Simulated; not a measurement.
# Charge state 0 of Lu_Si in Si3N4 (P6_3/m), part 2 of 2

Wanted: the geometry of Lu_Si at charge 0 in Si3N4 (P6_3/m), and the states that it brings. We take a cell of 126 host atoms with 1 Si taken out and 1 Lu put in.

Plane-wave PAW DFT, PBEsol; relaxation and single points of a defect supercell.

So far: The starting structure; Relaxing the atoms, PBEsol.

**3. Single point on the relaxed structure**

Level of this step: plane-wave PAW DFT, PBEsol; single point of a neutral defect supercell on the structure relaxed with PBEsol; PAW set soft_1.

Defect states can disperse in a cell of this size, so the energy is taken again at a 2×2×2 shifted mesh, on the relaxed structure. This run also reports how far each state near the gap is spread, and the spin density at the nuclei.

The sampling is now a 2×2×2 shifted mesh.

q0_M1.point/input.yaml

```yaml
crystal:
  checkpoint: "../q0_M1.relax_smeared.run"
  host: checkpoint
basis:
  ecutwfc: 420
  xc_grid: 2
hamiltonian:
  xc: pbesol
  pseudopotentials: { kind: paw, paw: { folder: soft_1 }, xc_functional: pbe }
kpoints:
  mp_grid: { grid: [2, 2, 2], shift: [0.5, 0.5, 0.5] }
magnetization:
  spin_polarized: true
  initial_magnetization: 1
  spin_locking: { lock_magnetization: hard }
scf:
  occupations: { method: fermi_dirac, width: 0.01 }
  max_iter: 60
output:
  forces: true
  eigenvalues: true
  charged_corrections:
    epsilon: [4.29, 4.29, 4.37]
    static_epsilon: [8.29, 8.29, 8.25]
    defect_position: [0.352834, 0.473222, 0.583333]
  eigenstates: { localisation: true }
  populations: true
  efg: {}
  band_densities: [{ bands: [v1, v1] }, { bands: [c1, c1] }]
  write_density: true
  write_potential: true
  volumetric_format: npy
checkpoint:
  read: "../q0_M1.relax_smeared.run"
  write: "../q0_M1.point.run"
  compress: false
  write_wavefunctions: false
  write_every: 100000
```

On the command line:

```
dft run input.yaml --threads 4 --pin off --max-ram 15073MiB --backend cpu --events-out ev --progress --plain --runs-dir out
```

Numbers of over 12 decimals in the logs are rounded to 6 here.

What it wrote:

```text
[...]
crystal.checkpoint: the structure is that of <dir>, a `relax` run, at its step 8: its result, under pbesol at a charge of 0 e; 126 atoms read, 0 with a starting moment; crystal.structure_sha256 for this input is
Lu: projections on atomic orbitals take those of the free atom [Kr 4d10] 4f14 5s2 5p6 5d1 6s2, of charge +0.00 (hamiltonian.pseudopotentials.projection_atoms); the dataset's partial waves leave at most 4.6e-5 of an orbital's norm unspanned inside its sphere
Lu: output.efg is read without spin–orbit coupling, which moves field gradients at and beside such atoms by some per cent and up to a factor of two; PAW files take it under magnetization.noncollinear and magnetization.spin_orbit
[...]
Crystal: 126 atoms, lattice volume = 1318.628 Å³
Basis set: ecut = 420 eV, 25805 PW (Γ), exchange–correlation on 180×180×120 points (8 copies of the dense FFT grid, shifted against one another)
Bands: 425, of which v1, the nominal top of the filled ones, is band 299 counted from 1 (298 counted from 0)
Symmetry: 1 space group operations
[...]
k-points: 4 of 8 (time reversal used)
[...]
Stability of the state it starts from, as read at its close in the collinear treatment: not read negative (Ritz values of 1 − χ₀K, real part plus size of imaginary part, from 1.1 to 1.1, by its mixing steps under no symmetry); [...]
Starting moments: Σ|m| = 1 μB on 126 of 126 sites; this step starts from the density that it was given
[...]
iter 1 solved again at ethr=1.28e-5 eV; its pass at ethr=3.10e-3 eV (dr2=7.64e-2 eV) is discarded
[...]
SCF iter  14: F=-74951.862288 eV  HF=-74951.862288 eV  |F-HF|=2.20e-8  |Δ(HF+E_count)|=   8.22e-9  Δρ=5.95e-7 (↑3.99e-7 ↓5.95e-7)  dr2=3.13e-8  dr2_m=4.49e-10  M=1.000 μB ∫|m|=1.083 μB  ethr=1.68e-11  ⟨swp⟩=15.8  Hψ=20834  notcnv=0
SCF 1 converged in 14 iterations: F = -74951.862288 eV  dr2 = 3.13e-8
[...]
SCF converged after 14 iterations
[...]
Magnetization: 1.0000 μB (299.0000 up, 298.0000 down)
Absolute magnetization: 1.0850 μB (∫|ρ↑−ρ↓|, with the PAW one-centre terms)
[...]
Per-site moments (μB) at R_I (Å): [(-7.666671593175548e-5, 0.711241), (-0.000114806, 0.686319), (-8.107374504968998e-5, 0.709591), [... 123 left out ...]
Free energy (F): -74951.862288 eV
[...]
Internal energy: -74951.855316 eV  (E = F + TS)
E sigma→0 (E₀):  -74951.858802 eV
Entropy (-TS):   -0.006972 eV (-0.055 meV/atom)
Fermi energy:    8.211440 (↑ 10.491500, ↓ 8.211440) eV
[...]
--- Forces (eV/Å), atoms counted from 1 ---
  atom   1  Si     0.04435444    -0.02840632     0.02659644
  atom   2  Si     0.05584997     0.00741147     0.06438126
  [... 41 atoms left out ...]
  atom  44  Lu    -0.00724451    -0.01432675    -0.02494145
  [... 4 atoms left out ...]
  atom  49  Si     0.02628368     0.03969775     0.02614398
  [... 12 atoms left out ...]
  atom  62  N     -0.02088247     0.01561968     0.00283124
  [... 4 atoms left out ...]
  atom  67  N     -0.03000116    -0.03445188     0.00171137
  [... 3 atoms left out ...]
  atom  71  N      0.01650107     0.03706723    -0.01699241
  [... 11 atoms left out ...]
  atom  83  N      0.00893465     0.01776036     0.00217820
  [... 2 atoms left out ...]
  atom  86  Si     0.06178131     0.02277275    -0.06032808
  [... 4 atoms left out ...]
  atom  91  Si     0.02304479     0.03893285    -0.03032845
  [... 21 atoms left out ...]
  atom 113  N     -0.01691292     0.03024001     0.04438009
  [... 13 atoms left out ...]
  max |Σ_I F_I| component: 9.85e-5 eV/Å
--- PAW observables at the nuclei: V_zz in 10²¹ V/m², potentials from the cell's mean, atoms counted from 1 ---
  [... 2 lines on atoms farther from the defect left out ...]
  atom   2  Si V_zz =    +2.006107   η = 0.5651   by run symmetry: allowed
            electrostatic potential = -1360.473651 V   contact ρ = 12820.404454 e/Å³   contact ρ_s (e/Å³): all electrons -0.028768, valence -0.028463
  [... 82 lines on atoms farther from the defect left out ...]
  atom  44  Lu V_zz =    +9.505032   η = 0.1683   by run symmetry: allowed
[...]
atom  49  Si V_zz =    -2.022404   η = 0.8239   by run symmetry: allowed
[...]
atom  62  N  V_zz =    -3.407888   η = 0.7528   by run symmetry: allowed
[...]
atom  67  N  V_zz =    +3.260573   η = 0.1641   by run symmetry: allowed
[...]
atom  71  N  V_zz =    +3.362706   η = 0.8144   by run symmetry: allowed
[...]
atom  83  N  V_zz =    -3.999003   η = 0.0125   by run symmetry: allowed
[...]
atom  86  Si V_zz =    +1.990171   η = 0.5604   by run symmetry: allowed
[...]
atom  91  Si V_zz =    -2.022804   η = 0.8298   by run symmetry: allowed
[...]
atom 113  N  V_zz =    +3.367821   η = 0.8344   by run symmetry: allowed
[...]
--- Band table (eV; the first three rows and the last of 8) ---
[...]
[... further k-points left out ...]
--- Löwdin populations: 126 sites ---
  site symbol       q [e]    m [muB]
     0     Si      2.6420    -0.0007
     1     Si      2.6505    -0.0022
  [... 41 atoms left out ...]
    43     Lu     24.2589     0.0051
  [... 4 atoms left out ...]
    48     Si      2.6442    -0.0017
  [... 12 atoms left out ...]
    61      N      5.8363     0.1527
  [... 4 atoms left out ...]
    66      N      5.8512     0.0375
  [... 3 atoms left out ...]
    70      N      5.8485     0.0543
  [... 11 atoms left out ...]
    82      N      5.8702     0.0168
  [... 2 atoms left out ...]
    85     Si      2.6506    -0.0022
  [... 4 atoms left out ...]
    90     Si      2.6444    -0.0017
  [... 21 atoms left out ...]
   112      N      5.8475     0.0557
  [... 13 atoms left out ...]
  spilling = 0.013514 (of n_electrons = 597.000000)
--- Band densities, each state counted as filled ---
  window                                       electrons  max residual (eV)  cut levels
  bands: [v1, v1]                    1.000000 + 1.000000             2.0e-7           0
  bands: [c1, c1]                    1.000000 + 1.000000             6.2e-5           0
```

Elapsed: 7 min, on 4 threads of Intel Xeon Platinum 8259CL at 2.50GHz (Skylake/Cascade Lake), shared host; peak memory 10 GiB.

Under PBEsol at a 2×2×2 shifted mesh the largest force component on this structure is 0.11 eV/Å, so it isn't at rest in these settings.

From eigenstates.tsv, first k-point; energies on the run's zero. The participation number counts the atoms that a state is spread over, of 126; bands count from 0.

| spin | band | energy (eV) | occupation | participation | largest share on | share |
| --- | --- | --- | --- | --- | --- | --- |
| down | 293 | 7.839 | 1.00 | 49.5 | N106 | 0.07 |
| down | 294 | 7.934 | 1.00 | 43.0 | N23 | 0.06 |
| down | 295 | 7.977 | 1.00 | 45.2 | N64 | 0.07 |
| down | 296 | 8.030 | 1.00 | 42.5 | N106 | 0.07 |
| down | 297 | 8.160 | 0.99 | 20.5 | N62 | 0.18 |
| down | 298 | 8.206 | 0.62 | 15.9 | N62 | 0.20 |
| down | 299 | 12.800 | 0.00 | 95.1 | Si56 | 0.03 |
| down | 300 | 12.833 | 0.00 | 82.9 | Lu44 | 0.05 |
| down | 301 | 12.889 | 0.00 | 77.9 | Lu44 | 0.06 |
| down | 302 | 12.999 | 0.00 | 82.0 | Lu44 | 0.05 |
| down | 303 | 13.102 | 0.00 | 91.5 | Si88 | 0.02 |
| up | 293 | 7.810 | 1.00 | 56.7 | N106 | 0.06 |
| up | 294 | 7.899 | 1.00 | 42.7 | N62 | 0.08 |
| up | 295 | 7.926 | 1.00 | 41.9 | N62 | 0.07 |
| up | 296 | 7.980 | 1.00 | 39.4 | N22 | 0.06 |
| up | 297 | 8.051 | 1.00 | 30.3 | N62 | 0.14 |
| up | 298 | 8.130 | 1.00 | 39.4 | N71 | 0.07 |
| up | 299 | 12.796 | 0.00 | 93.9 | Si56 | 0.03 |
| up | 300 | 12.829 | 0.00 | 82.9 | Lu44 | 0.05 |
| up | 301 | 12.885 | 0.00 | 77.6 | Lu44 | 0.06 |
| up | 302 | 12.996 | 0.00 | 81.6 | Lu44 | 0.05 |
| up | 303 | 13.099 | 0.00 | 91.9 | Si88 | 0.02 |

Löwdin populations of the atoms near the centre, and their excess over far atoms of the same element, which can also hold differences between inequivalent host sites (the log counts sites from 0):

| atom | distance from the centre (Å) | electrons | excess |
| --- | --- | --- | --- |
| Lu44 | 0.14 | 24.259 | - |
| N67 | 1.93 | 5.851 | -0.052 |
| N71 | 2.07 | 5.848 | -0.055 |
| N113 | 2.07 | 5.847 | -0.056 |
| N62 | 2.12 | 5.836 | -0.067 |
| Si2 | 2.95 | 2.650 | 0.009 |
| Si86 | 2.95 | 2.651 | 0.009 |
| N83 | 2.99 | 5.870 | -0.033 |

The largest moments in the atoms' spheres: N62 0.09, N20 0.04, N104 0.04, N113 0.03, N71 0.03, N67 0.02 μB.

Isotropic hyperfine couplings from the contact spin densities (Fermi contact term with core polarisation, no dipolar part), the largest:

| atom | isotope | distance from the centre (Å) | contact spin density (e/Å³) | A (MHz) |
| --- | --- | --- | --- | --- |
| Lu44 | 175Lu | 0.14 | 0.118 | 8.9 |
| Si56 | 29Si | 3.12 | -0.0567 | 7.5 |
| Si52 | 29Si | 3.17 | -0.0472 | 6.2 |
| Si2 | 29Si | 2.95 | -0.0288 | 3.8 |
| Si86 | 29Si | 2.95 | -0.0280 | 3.7 |
| Si14 | 29Si | 4.18 | -0.0229 | 3.0 |
| Si98 | 29Si | 4.18 | -0.0226 | 3.0 |
| Si49 | 29Si | 3.12 | -0.0211 | 2.8 |
| Si91 | 29Si | 3.12 | -0.0210 | 2.8 |
| Si10 | 29Si | 4.17 | -0.0208 | 2.7 |

Spin density in the ab plane at fractional z = 0.583, through the centre, with atoms of Si and Lu and N within 0.45 Å of it.

Ten even steps from '0' (-0.15 × 1e-2 e/Å³) to '9' (7.21 × 1e-2 e/Å³), each cell a mean:
```
0000000000000000000000000000000000000
0000000000000000000000000000000000000
0000000000000000000000000000000000000
0000000000000000000000000000000001100
0000000010000000000001100000000001000
0000000001000000000212000000000110000
0000000000000000001100000000000000000
0000000000000000000000000000000000000
0000000000000000000000000000000000000
0000000000000000000000000000000000000
0000000000000000000000000000000000000
0000000131000120000001000000000000000
0000000331001540000132100000000000000
0000014510001200000012100000000101100
0000012100000000000000000000000100000
0000000000012200000000000000000000000
0000000000049300000000000000000000000
0000000000133000000000000000000000000
0000000000000000000000000000000000000
0000000000000000000000000000000000000
0000000000000000000011000000000011100
0000000000000000000100000000000001100
0000001000000000000000000000000000000
0000000000000000000000000000000000000
```
Columns run along a (13.2 Å), rows up along b (13.2 Å). Atoms in or near the plane, at fractional coordinates: Si at (0.02, 0.81), Lu at (0.36, 0.47), Si at (0.68, 0.14), Si at (0.19, 0.20), Si at (0.53, 0.88), Si at (0.86, 0.55), Si at (0.12, 0.65), Si at (0.46, 0.31), Si at (0.79, 0.98), N at (0.00, 0.67), N at (0.33, 0.30), N at (0.67, 0.00), N at (0.20, 0.45), N at (0.54, 0.12) and more.

Valence density in the ab plane at fractional z = 0.583, through the centre, with atoms of Si and Lu and N within 0.45 Å of it. It is the smooth field of the valence electrons, not physical close to the nuclei.

Ten steps, logarithmic in the rise over the least value, from '0' (0 e/Å³) to '9' (35 e/Å³), each cell a mean:
```
0000011000000000000001344432100100000
0000000000000000000112222111111000000
0011000000110000011001110000000001110
1011000012321000111112110000000123321
0010001244421000011344310000001345431
1211012454310000013454310000012444211
3321112332100000013443100000011221112
5432111110000000011210000000000000134
4321001000000000000000000000000001244
2111110000000000000000000000000111222
0000000000000122100000111000011001110
0000001232114776310013321000011112110
0000124443248996201245431000011234310
0000134442257752012344310000012455310
0000122210123221112332100000013443100
0000000000124432111110000000011211000
0000000001345432000100000000000000000
0000000112344321111000000000000000000
0000111012221100100000000001100000011
1000110111100000000123221111100012332
0000112332100000012444321001000134542
0000124443100000013443211121001244421
0000134442000000012221123332111232100
0000123210000000000000134542111110000
```
Columns run along a (13.2 Å), rows up along b (13.2 Å). Atoms in or near the plane, at fractional coordinates: Si at (0.02, 0.81), Lu at (0.36, 0.47), Si at (0.68, 0.14), Si at (0.19, 0.20), Si at (0.53, 0.88), Si at (0.86, 0.55), Si at (0.12, 0.65), Si at (0.46, 0.31), Si at (0.79, 0.98), N at (0.00, 0.67), N at (0.33, 0.30), N at (0.67, 0.00), N at (0.20, 0.45), N at (0.54, 0.12) and more.

Electrostatic potential energy in the ab plane at fractional z = 0.583, through the centre, with atoms of Si and Lu and N within 0.45 Å of it. With pseudopotentials it is smooth inside the atoms' cores, unlike the true potential.

Ten even steps from '0' (-41 eV) to '9' (14 eV), each cell a mean:
```
9999999999999999999887621363463589999
9999999999999999987433678873346899999
8767899999999999863553789987889999999
4324899997688999742436899999999975687
5536899830179999865544799999998500353
3468998401599999997201699999997314752
4578766668999999996236999999999889876
0265333689999999999889999999999999962
2543644799999999999999999999999988741
8742358999999999999999999999997533577
9877899999998765789999999999873563589
9999999767974100589997678999852435899
9999984115730001689730169999875544699
9999961148620026898411599999998300599
9999987898766788876668999999997225899
9999999999974467432489999999999889999
9999999988610153563589999999999999999
9999987546524663336899999999999999999
9999853434889887789999999877889999999
9998625447999999999976885333689998668
9998644568999999997301543643799961038
9999874116999999985114643357999721379
9999961038999999998789875458875667999
9999976789999999999999851036433379999
```
Columns run along a (13.2 Å; values clipped at the 3rd and 97th percentile), rows up along b (13.2 Å). Atoms in or near the plane, at fractional coordinates: Si at (0.02, 0.81), Lu at (0.36, 0.47), Si at (0.68, 0.14), Si at (0.19, 0.20), Si at (0.53, 0.88), Si at (0.86, 0.55), Si at (0.12, 0.65), Si at (0.46, 0.31), Si at (0.79, 0.98), N at (0.00, 0.67), N at (0.33, 0.30), N at (0.67, 0.00), N at (0.20, 0.45), N at (0.54, 0.12) and more.

**4. Outcome**

| Quantity | Value |
| --- | --- |
| charge | 0 |
| total moment | 1.00 μB, locked in the input |
| energy gained in the first finished relaxation of this state as set up | 11.47 eV, from the randomly displaced start |
| largest displacement from the ideal sites | 0.39 Å |
| neighbours of Lu44 | N 2.04, N 2.04, N 2.06, N 2.07, N 2.84, Si 2.95, Si 2.96, Si 3.00 Å |
| move of Lu44 off its site | 0.14 Å |
| states at the filling edge | filled in part |
| largest moment in an atom's sphere | 0.09 μB on N62 |

**Reading.** At charge 0 the cell relaxes by 11.47 eV from its start (a figure that depends in part on that start) in its first finished relaxation; after the last one (PBEsol) atoms stand up to 0.39 Å from the ideal sites. place-levels (PBEsol) holds charge 0 at 1 μB, and puts (+1/0) at -0.01 eV (with band filling) and (0/−1) at 0.11 eV above the valence top, with a gap of 4.19 eV. The energy fell by 11.472 eV from the randomly displaced start; against the sites as typed, N62 ends farthest off, by 0.39 Å. Under PBEsol at a 2×2×2 shifted mesh, some levels at the filling edge are filled in part, under a smearing of 0.01 eV. Fixed occupations did not converge here, and a width of 0.01 eV did. Keep in mind: the images are only 8.7 Å apart; PBEsol makes the gap too small and tends to spread out bound carriers; spin–orbit coupling, which can matter with heavy atoms, is left out; force components of up to 0.11 eV/Å remain in a run at the final settings.

[Logs are printed without paths, hosts, clocks, repeated set-up lines and the standing remarks that a program may print on its own settings, such as how far it seeks lower states.]

[Hosts, paths, dates, database ids (printed as entryN), source tags and the programs' standing remarks are cut or masked in the printed files.]

[A defect's name tells the site on which it was built; relaxed atoms can leave that site.]

[For some hosts the program warned that the k-mesh of the response run may be too coarse for force constants and the static dielectric constant; such warnings are not shown here.]
